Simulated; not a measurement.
## Cost against accuracy in the optics of Bi2Se3 (Paraguanajuatite)

Aim: to see which settings the spectrum of Bi2Se3 (Paraguanajuatite) depends on, and what each costs.

Calculated with an electronic-structure code; DFT, PBE, plane-wave PAW, default files, scalar-relativistic, independent-particle optical response without local fields.

Most raw output is cut from this account.

### 1. Starting point

The structure is trigonal, space group R-3m (No. 166). The conventional cell has a = 4.143 Å, b = 4.143 Å, c = 28.636 Å, α = 90.00°, β = 90.00°, γ = 120.00°. Nearest to Bi lie 6 Se at 2.85 to 3.07 Å. Nearest to Se lie 3 Bi at 2.85 Å. Nearest to Se lie 6 Bi at 3.07 Å. Farther neighbours and most contacts between anions are not listed.

### 2. Spectrum

With the density converged, the vertical transitions are summed over the zone.

The input, input.yaml:

```yaml
crystal:
  lattice:
    - [2.0715, 1.1959810826, 9.5453333333]
    - [-2.0715, 1.1959810826, 9.5453333333]
    - [0.0, -2.3919621653, 9.5453333333]
  atoms:
    - { symbol: Bi, position: [0.5992, 0.5992, 0.5992] }
    - { symbol: Bi, position: [0.4008, 0.4008, 0.4008] }
    - { symbol: Se, position: [0.7883, 0.7883, 0.7883] }
    - { symbol: Se, position: [0.2117, 0.2117, 0.2117] }
    - { symbol: Se, position: [0.0, 0.0, 0.0] }
kpoints:
  mp_grid: { grid: [6, 6, 6] }
scf:
  occupations: { method: gaussian, width: 0.02 }
hamiltonian:
  xc: pbe
  pseudopotentials: { kind: paw }
output:
  optics:
    e_range: [0, 22]
    de: 0.05
    sigma: 0.1
    nscf_kmesh: { grid: [10, 10, 10] }
    bands: { spectra_wanted_up_to: 22 }
```

The run is started by

```sh
$ dft run input.yaml --threads 4 --pin off --max-ram 8192MiB --backend cpu --events-out ev --progress --plain --runs-dir out
```

It took 4 min on 4 threads of Arm Neoverse V2, shared host; peak memory 4.3 GiB.

Numbers from this step:

```
electronic dielectric constant ε∞, mean over x, y and z (by symmetry where fewer were run)                                                          : 23.69
absorption onset, first axis (α over 10⁴ cm⁻¹, or the direct gap if that lies higher)                                                               : 0.6749 eV
main peak of Im epsilon, first axis                                                                                                                 : 2.225 eV
centre of weight of the strongest loss peak in the window                                                                                           : 17.55 eV
photocurrent from vertical transitions in a film 500 nm thick on a perfect mirror (two passes), AM1.5G, no front reflection, all carriers collected : 61.35 mA/cm²
least direct gap on the mesh                                                                                                                        : 0.2205 eV
bands summed                                                                                                                                        : 115
spectra valid up to                                                                                                                                 : 31.47 eV
program's estimate of the k-sum error in Im epsilon                                                                                                 : 0.66 %
electrons in the f-sum                                                                                                                              : 48.78
```

The Im ε by photon energy; read off at these points:

```
photon energy (eV)  E ∥ x or y  E ∥ z
              0.00           0      0
              0.50       0.687   1.03
              1.00        3.83   2.29
              1.50        10.9   12.4
              2.00        43.4   18.9
              2.20        53.6   29.4
              2.50        45.4   51.3
              3.00        24.4   34.2
              3.50        13.4   19.4
              4.00        7.41   8.55
              4.50        4.87   4.54
              5.00        3.35   2.77
              5.50        2.96   1.19
              6.00        3.09   1.16
              6.50        2.91   1.21
              7.00        2.50   1.59
              7.50        7.28   4.55
              8.00        4.23   4.52
              8.50        3.13   5.53
              9.00        2.93   3.60
              9.50        2.33   2.58
             10.00        1.92   2.34
             10.50        1.53   1.71
             11.00        1.43   1.60
             11.50        1.49   1.58
             12.00        1.44   1.37
             12.50        1.22   1.14
             13.00       0.914   1.03
             13.50       0.822  0.888
             14.00       0.721  0.731
             14.50       0.733  0.736
             15.00       0.635  0.749
             15.50       0.568  0.611
             16.00       0.497  0.507
             16.50       0.525  0.423
             17.00       0.472  0.336
             17.50       0.283  0.261
             18.00       0.266  0.241
             18.50       0.256  0.234
             19.00       0.236  0.237
             19.50       0.213  0.230
             20.00       0.203  0.199
             20.50       0.174  0.174
             21.00       0.152  0.166
             21.50       0.131  0.136
             22.00       0.129  0.122
```

The Im ε (E ∥ x or y) has its highest peak at 2.2 eV. 

### 3. Sum at the mesh points, 9×9×9

Without k·p interpolation the sum runs over the mesh points alone, as most programs do it; it is cheaper and noisier.

Edit input.yaml of step 2 so:

```diff
@@ -23,3 +23,4 @@
     sigma: 0.1
-    nscf_kmesh: { grid: [10, 10, 10] }
+    nscf_kmesh: { grid: [9, 9, 9] }
+    kdotp_interpolation: "off"
     bands: { spectra_wanted_up_to: 22 }
```

Elapsed: 39 s, on 4 threads; peak memory 1.7 GiB.

Read-outs, printed or worked out from the files:

```
electronic dielectric constant ε∞, mean over x, y and z (by symmetry where fewer were run) : 24.31
centre of weight of the strongest loss peak in the window                                  : 17.62 eV
spectra valid up to                                                                        : 31.59 eV
electrons in the f-sum                                                                     : 48.60
```

The sum runs over mesh points 0.20 Å⁻¹ apart with no interpolation, so peaks are partly noise of the mesh and static values carry its error.

The runs together, line E ∥ x or y. Table of Im ε, E ∥ x or y by photon energy; read off at these points:

```
photon energy (eV)  base run  sum at the mesh points, 9×9×9
              0.00         0                              0
              0.50     0.687                              0
              1.00      3.83                           3.77
              1.50      10.9                           7.15
              2.00      43.4                           64.3
              2.20      53.6                           51.5
              2.50      45.4                           39.9
              3.00      24.4                           23.3
              3.50      13.4                           13.0
              4.00      7.41                           7.25
              4.50      4.87                           4.88
              5.00      3.35                           3.25
              5.50      2.96                           2.78
              6.00      3.09                           3.26
              6.50      2.91                           2.77
              7.00      2.50                           2.87
              7.50      7.28                           6.95
              8.00      4.23                           4.28
              8.50      3.13                           2.80
              9.00      2.93                           3.28
              9.50      2.33                           2.11
             10.00      1.92                           1.98
             10.50      1.53                           1.39
             11.00      1.43                           1.33
             11.50      1.49                           1.49
             12.00      1.44                           1.43
             12.50      1.22                           1.26
             13.00     0.914                          0.953
             13.50     0.822                          0.813
             14.00     0.721                          0.768
             14.50     0.733                          0.672
             15.00     0.635                          0.649
             15.50     0.568                          0.559
             16.00     0.497                          0.498
             16.50     0.525                          0.568
             17.00     0.472                          0.439
             17.50     0.283                          0.255
             18.00     0.266                          0.268
             18.50     0.256                          0.269
             19.00     0.236                          0.232
             19.50     0.213                          0.215
             20.00     0.203                          0.203
             20.50     0.174                          0.184
             21.00     0.152                          0.153
             21.50     0.131                          0.128
             22.00     0.129                          0.123
```

ε∞ goes from 23.7 to 24.3, the least direct gap stays at 0.221 eV and the centre of weight of the strongest loss peak stays at 17.6 eV, in 16 % of the base run's time.

### 4. Norm-conserving files

Norm-conserving potentials need a higher cutoff and treat the core region otherwise than PAW, so they check the potentials.

This step: DFT, PBE, plane waves, norm-conserving files, scalar-relativistic, independent-particle optical response without local fields.

Edit input.yaml of step 3 so:

```diff
@@ -17,3 +17,3 @@
   xc: pbe
-  pseudopotentials: { kind: paw }
+  pseudopotentials: { kind: nc }
 output:
@@ -23,4 +23,3 @@
     sigma: 0.1
-    nscf_kmesh: { grid: [9, 9, 9] }
-    kdotp_interpolation: "off"
+    nscf_kmesh: { grid: [10, 10, 10] }
     bands: { spectra_wanted_up_to: 22 }
```

Elapsed: 15 min, on 4 threads; peak memory 6 GiB.

This step gave:

| Property | Result |
| --- | --- |
| electronic dielectric constant ε∞, mean over x, y and z (by symmetry where fewer were run) | 23.65 |
| absorption onset, first axis (α over 10⁴ cm⁻¹, or the direct gap if that lies higher) | 0.6735 eV |
| main peak of Im epsilon, first axis | 2.228 eV |
| centre of weight of the strongest loss peak in the window | 17.36 eV |
| photocurrent from vertical transitions in a film 500 nm thick on a perfect mirror (two passes), AM1.5G, no front reflection, all carriers collected | 61.39 mA/cm² |
| least direct gap on the mesh | 0.2200 eV |
| spectra valid up to | 31.50 eV |
| program's estimate of the k-sum error in Im epsilon | 0.7 % |
| electrons in the f-sum | 51.69 |

The runs together, line E ∥ x or y. The Im ε, E ∥ x or y by photon energy; read off at these points:

```
photon energy (eV)  base run  norm-conserving files
              0.00         0                      0
              0.50     0.687                  0.692
              1.00      3.83                   3.82
              1.50      10.9                   10.8
              2.00      43.4                   43.2
              2.20      53.6                   53.5
              2.25      53.6                   53.6
              2.50      45.4                   45.3
              3.00      24.4                   24.4
              3.50      13.4                   13.4
              4.00      7.41                   7.38
              4.50      4.87                   4.85
              5.00      3.35                   3.33
              5.50      2.96                   2.94
              6.00      3.09                   3.06
              6.50      2.91                   2.87
              7.00      2.50                   2.47
              7.50      7.28                   7.24
              8.00      4.23                   4.18
              8.50      3.13                   3.09
              9.00      2.93                   2.89
              9.50      2.33                   2.30
             10.00      1.92                   1.88
             10.50      1.53                   1.49
             11.00      1.43                   1.40
             11.50      1.49                   1.45
             12.00      1.44                   1.40
             12.50      1.22                   1.19
             13.00     0.914                  0.894
             13.50     0.822                  0.798
             14.00     0.721                  0.701
             14.50     0.733                  0.714
             15.00     0.635                  0.619
             15.50     0.568                  0.556
             16.00     0.497                  0.483
             16.50     0.525                  0.511
             17.00     0.472                  0.461
             17.50     0.283                  0.267
             18.00     0.266                  0.250
             18.50     0.256                  0.241
             19.00     0.236                  0.222
             19.50     0.213                  0.199
             20.00     0.203                  0.190
             20.50     0.174                  0.163
             21.00     0.152                  0.141
             21.50     0.131                  0.122
             22.00     0.129                  0.120
```

ε∞ stays at 23.7, the least direct gap goes from 0.221 to 0.220 eV, the onset goes from 0.675 to 0.673 eV and the main peak hardly moves (2.225 to 2.228 eV), at 3.8 times the base run's time.

### 5. All-electron LAPW

The same functional with all electrons and no frozen core.

This step: DFT, PBE, all-electron LAPW, scalar-relativistic, independent-particle optical response without local fields.

Edit input.yaml of step 4 so:

```diff
@@ -17,3 +17,3 @@
   xc: pbe
-  pseudopotentials: { kind: nc }
+  pseudopotentials: { kind: all_electron, lapw: {} }
 output:
```

Wall time 4 min (4 threads); peak memory 2.2 GiB; 16 min of CPU time.

Numbers from this step:

| Quantity | Value |
| --- | --- |
| electronic dielectric constant ε∞, mean over x, y and z (by symmetry where fewer were run) | 23.93 |
| centre of weight of the strongest loss peak in the window | 17.75 eV |
| least direct gap on the mesh | 0.2213 eV |
| bands summed | 163 |
| spectra valid up to | 35.57 eV |
| electrons in the f-sum | 53.43 |

The sum runs over mesh points 0.18 Å⁻¹ apart with no interpolation, so peaks are partly noise of the mesh and static values carry its error.

The runs together, line E ∥ x or y. Table of Im ε, E ∥ x or y by photon energy; read off at these points:

```
photon energy (eV)  base run  all-electron LAPW
              0.00         0                  0
              0.50     0.687                  0
              1.00      3.83               3.31
              1.50      10.9               5.69
              2.00      43.4               57.3
              2.10      50.3               58.8
              2.20      53.6               58.3
              2.50      45.4               37.0
              3.00      24.4               24.0
              3.50      13.4               12.6
              4.00      7.41               7.26
              4.50      4.87               4.83
              5.00      3.35               2.90
              5.50      2.96               2.98
              6.00      3.09               3.10
              6.50      2.91               2.64
              7.00      2.50               2.35
              7.50      7.28               7.29
              8.00      4.23               4.23
              8.50      3.13               2.73
              9.00      2.93               3.01
              9.50      2.33               2.17
             10.00      1.92               1.85
             10.50      1.53               1.47
             11.00      1.43               1.35
             11.50      1.49               1.57
             12.00      1.44               1.42
             12.50      1.22               1.23
             13.00     0.914              0.910
             13.50     0.822              0.820
             14.00     0.721              0.731
             14.50     0.733              0.763
             15.00     0.635              0.654
             15.50     0.568              0.607
             16.00     0.497              0.458
             16.50     0.525              0.523
             17.00     0.472              0.434
             17.50     0.283              0.313
             18.00     0.266              0.267
             18.50     0.256              0.263
             19.00     0.236              0.231
             19.50     0.213              0.205
             20.00     0.203              0.215
             20.50     0.174              0.151
             21.00     0.152              0.145
             21.50     0.131              0.138
             22.00     0.129              0.136
```

ε∞ goes from 23.7 to 23.9, the least direct gap stays at 0.221 eV and the centre of weight of the strongest loss peak goes from 17.6 to 17.8 eV, at about the same cost. This run lacks the estimate for the higher bands; the summed bands alone gave 23.6 in the other. Part of this change is the error of a sum at mesh points without interpolation, not the method.

### 6. Runs side by side

Times are for 4 threads of Arm Neoverse V2, shared host. Results by setting:

```
no.                                              run  electronic dielectric constant ε∞, mean over x, y and z (by symmetry where fewer were run)  centre of weight of the strongest loss peak in the window (eV)  least direct gap on the mesh (eV)    time  memory (GiB)
  1                                         spectrum                                                                                       23.69                                                           17.55                             0.2205   4 min           4.3
  2  sum at the mesh points, 9×9×9 (k not converged)                                                                                       24.31                                                           17.62                             0.2205    39 s           1.7
  3                            norm-conserving files                                                                                       23.65                                                           17.36                             0.2200  15 min           6.0
  4              all-electron LAPW (k not converged)                                                                                       23.93                                                           17.75                             0.2213   4 min           2.2
```

### 7. What came out

```json
{"electronic dielectric constant ε∞, mean over x, y and z (by symmetry where fewer were run) (independent particles)": "23.7", "absorption onset, first axis (α over 10⁴ cm⁻¹, or the direct gap if that lies higher)": "0.675 eV", "main peak of Im epsilon, first axis": "2.22 eV", "centre of weight of the strongest loss peak in the window, first axis": "17.6 eV", "photocurrent from vertical transitions in a film 500 nm thick on a perfect mirror (two passes), AM1.5G, no front reflection, all carriers collected": "61.4 mA/cm²"}
```

ε∞ moves most in “sum at the mesh points, 9×9×9” (+3 %) and “all-electron LAPW” (+1 %, partly through the sum over k). It changes by under 1 % in “norm-conserving files”. The absorption coefficient passes 10⁴ cm⁻¹ only at 0.67 eV, 0.45 eV above the least direct gap: the lowest transitions are weak or forbidden for this polarisation, or few states take part. Across the runs of step 6 the electronic dielectric constant ε∞, mean over x, y and z (by symmetry where fewer were run) runs from 23.7 (norm-conserving files) to 24.3 (sum at the mesh points, 9×9×9 (k not converged)), while the wall time spans a factor of 24. Excitons and phonon-assisted transitions are missing, and so are local fields; PBE gaps are as a rule too small, which pulls the onset down and ε∞ up, while the missing spin-orbit coupling works the other way with such heavy atoms. In the base run ε includes the program's bounded estimate of what the bands above those summed add. Spin-orbit coupling is left out although heavy atoms are present.

[Logs are printed without paths, hosts, clocks, repeated set-up lines and the standing remarks that a program may print on its own settings, such as how far it seeks lower states.]

[Hosts, paths, dates, database ids (printed as entryN), source tags and the programs' standing remarks are cut or masked in the printed files.]
